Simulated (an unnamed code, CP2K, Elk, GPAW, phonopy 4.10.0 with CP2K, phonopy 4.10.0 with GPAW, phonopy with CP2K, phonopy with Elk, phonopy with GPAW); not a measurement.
# ZnSe (Stilleite): frozen phonons in the unit cell, part 2 of 2

Is this structure of ZnSe (Stilleite) stable at the zone centre, and do the programs agree?

unnamed code; DFT PBE, scalar-relativistic, plane waves, PAW (first level; the others are named where they enter).

So far, highest optical zone-centre mode (no LO-TO term) (cm⁻¹): step 5 (reference phonons by linear response, PBE) 195; step 8 (force constants by phonopy, GPAW PBE (own cell)) 197; step 11 (force constants by phonopy, Elk PBE, PBE LAPW, phonopy 4.10.0 with Elk) 198.

## 14. From forces to phonons, CP2K PBE DZVP-MOLOPT-SR-GTH (continued)

No LO-TO term; unit eigenvectors of the mass-weighted matrix. The modes at Γ (shares of kinetic energy by element, %):

| mode | frequency (cm⁻¹) | symmetry | Zn % | Se % |
| --- | --- | --- | --- | --- |
| 1 | 0.0 | T2 | 45 | 55 |
| 2 | 0.0 | T2 | 45 | 55 |
| 3 | 0.0 | T2 | 45 | 55 |
| 4 | 201.9 | T2 | 55 | 45 |
| 5 | 201.9 | T2 | 55 | 45 |
| 6 | 201.9 | T2 | 55 | 45 |

The highest optical mode goes from 195 cm⁻¹ in the first level to 202 cm⁻¹ in the same cell.

## 15. The two compared: unnamed-code PBE and CP2K PBE DZVP-MOLOPT-SR-GTH 700

Numbers from this step:

| Quantity | Value |
| --- | --- |
| root-mean-square difference | 7.3 cm⁻¹ |
| largest difference | 7.3 cm⁻¹ |

Optical modes, paired by symmetry label. Frequencies side by side, by row:

| q (reciprocal lattice) | mode | unnamed-code PBE (cm⁻¹) | CP2K PBE DZVP-MOLOPT-SR-GTH 700 (cm⁻¹) |
| --- | --- | --- | --- |
| 0 0 0 | 4 | 194.6 | 201.9 |
| 0 0 0 | 5 | 194.6 | 201.9 |
| 0 0 0 | 6 | 194.6 | 201.9 |

The largest difference on the solved modes is 7.3 cm⁻¹, 3.8 % of the first level's highest frequency, on a mode that goes from 195 to 202 cm⁻¹.

## 16. Forces on displaced atoms: a cutoff far too low

One setting is spoiled on purpose, to see what the program and the frequencies make of it.

This step: DFT PBE, scalar-relativistic, plane waves, GPAW PAW setups (GPAW 26.7.0).

Input file forces.py:

```python
import os
import numpy as np
from ase.io import read, write
from gpaw import GPAW, PW, FermiDirac
from glob import glob
from ase.parallel import parprint, world

def calculator(label):
    return GPAW(mode=PW(120), xc='PBE', kpts={'size': (8, 8, 8), 'gamma': True}, occupations=FermiDirac(0.01),
                convergence={'forces': 1e-4, 'density': 1e-7}, maxiter=200, txt=label + '.txt')

forces = []
for name in sorted(glob('POSCAR-*')):
    atoms = read(name, format='vasp')
    atoms.calc = calculator(name.replace('POSCAR', 'disp'))
    forces.append(atoms.get_forces())
    parprint(name, 'energy', round(atoms.get_potential_energy(), 6), 'eV  largest force', round(float(abs(forces[-1]).max()), 5), 'eV/A', flush=True)
if world.rank == 0:
    np.save('forces.npy', np.array(forces))
```

Input file POSCAR:

```
Zn Se
 1.0000000000000000
    -2.8663043849316820    0.0000000000000000    2.8663043849316820
    -0.0000000000000000    2.8663043849316820    2.8663043849316820
    -2.8663043849316820    2.8663043849316820    0.0000000000000000
 Zn  Se 
   1   1
Direct
  0.0000000000000000 -0.0000000000000000  0.0000000000000000
  0.2500000000000000  0.2500000000000000  0.2500000000000000
```

Input file displace.py:

```python
import phonopy
from phonopy.interface.calculator import read_crystal_structure, write_supercells_with_displacements

cell, info = read_crystal_structure('POSCAR', interface_mode='vasp')
ph = phonopy.Phonopy(cell, supercell_matrix=[1, 1, 1], primitive_matrix='P')
ph.generate_displacements(distance=0.03)
write_supercells_with_displacements('vasp', ph.supercell, ph.supercells_with_displacements)
ph.save('phonopy_disp.yaml')
print(len(ph.supercells_with_displacements), 'displaced supercells of', len(ph.supercell), 'atoms')
```

On the command line:

```sh
$ python displace.py
$ mpirun -n 4 gpaw python forces.py
```

The run ended normally, but on settings that are not sound.

The fault: a cutoff far too low.

The basis can't describe the potentials; the cutoff belongs at or above the value recommended for the files.

## 17. Force constants by phonopy: a cutoff far too low

Input file phonons.py:

```python
import numpy as np
import phonopy

ph = phonopy.load('phonopy_disp.yaml', produce_fc=False, is_nac=False)
f = np.load('forces.npy')
ph.forces = f - f.mean(axis=1, keepdims=True)
ph.produce_force_constants()
ph.symmetrize_force_constants()
ph.run_qpoints([[0, 0, 0]])
print('THz', np.round(ph.qpoints.frequencies[0], 3))
ph.set_irreps([0, 0, 0], degeneracy_tolerance=0.05)
ph.show_irreps()
```

On the command line:

```sh
$ python phonons.py
```

The program raised no error, yet the settings are not those of a careful run.

The fault: a cutoff far too low; the solved modes run from 209 to 209 cm⁻¹, where the sound run of this level has 197 to 197 cm⁻¹, in its own cell.

The basis can't describe the potentials; the cutoff belongs at or above the value recommended for the files.

## 18. The ladder

Results are set side by side.

Optical modes at the zone centre, no LO-TO term. Levels:

| level | volume (Å³/atom) | highest (cm⁻¹) | median (cm⁻¹) | lowest optical (cm⁻¹) | imaginary modes | CPU time (s) |
| --- | --- | --- | --- | --- | --- | --- |
| unnamed-code PBE | 23.55 | 194.6 | 194.6 | 194.6 | 0 | 65.4 |
| GPAW PBE 600 (own cell) | 23.54 | 197 | 197 | 197 | 0 | – |
| Elk PBE | 23.55 | 197.8 | 197.8 | 197.8 | 0 | – |
| CP2K PBE DZVP-MOLOPT-SR-GTH 700 | 23.55 | 201.9 | 201.9 | 201.9 | 0 | – |

The highest mode spans 194.6 to 201.9 cm⁻¹ over the rows.

## 19. What came out

```
space group after relaxation                                     : F-43m
volume per atom                                                  : 23.5 Å³
gap on the k-mesh                                                : 1.15 eV
highest and lowest optical mode, unnamed-code PBE                      : 195 and 195 cm⁻¹
highest and lowest optical mode, GPAW PBE 600 (own cell)         : 197 and 197 cm⁻¹
highest and lowest optical mode, Elk PBE                         : 198 and 198 cm⁻¹
highest and lowest optical mode, CP2K PBE DZVP-MOLOPT-SR-GTH 700 : 202 and 202 cm⁻¹
highest optical zone-centre mode (no LO-TO term) (first level)   : 194.6 cm⁻¹
```

**Reading.** With unnamed-code PBE the optical modes of ZnSe (Stilleite) at the zone centre lie at 195 cm⁻¹, so it is stable at Γ. Without the LO-TO term the highest polar mode is the transverse one. In the first level's cell, Elk PBE misses unnamed-code PBE by 1.7 %, and CP2K PBE DZVP-MOLOPT-SR-GTH 700, the farthest, misses it by 3.8 % of its highest frequency (root mean square). Each in its own relaxed cell, GPAW PBE 600 misses unnamed-code PBE by 1.3 % of its highest frequency (root mean square). Of the further levels GPAW PBE 600 (own cell) and Elk PBE stand closest, 0.46 % apart by the same measure, nearer to each other than either is to the first; both take finite shifts, while the first is linear response. Elk is the one all-electron program here; GPAW PBE 600 (own cell) comes nearest to it, within 0.46 %. The unnamed code's log warns that its response is not converged in the k mesh. Where modes are paired by rank, a crossing of modes can hide larger changes than these shares show. No row of the table has an imaginary mode at the zone centre; other wavevectors were not solved. No LO-TO term was added to the displaced-cell results, so polar modes near Γ lack their splitting. These are harmonic frequencies at zero temperature: anharmonic shifts and linewidths and thermal expansion are left out. The unnamed code's log warns that force constants on this k mesh are to be taken as unconverged.

[Host names and launcher messages were left out of these logs when they were recorded.]

[Logs are printed without paths, hosts, clocks, repeated set-up lines and the standing remarks that a program may print on its own settings, such as how far it seeks lower states.]

[Hosts, paths, dates, database ids (printed as entryN), source tags and the programs' standing remarks are cut or masked in the printed files.]
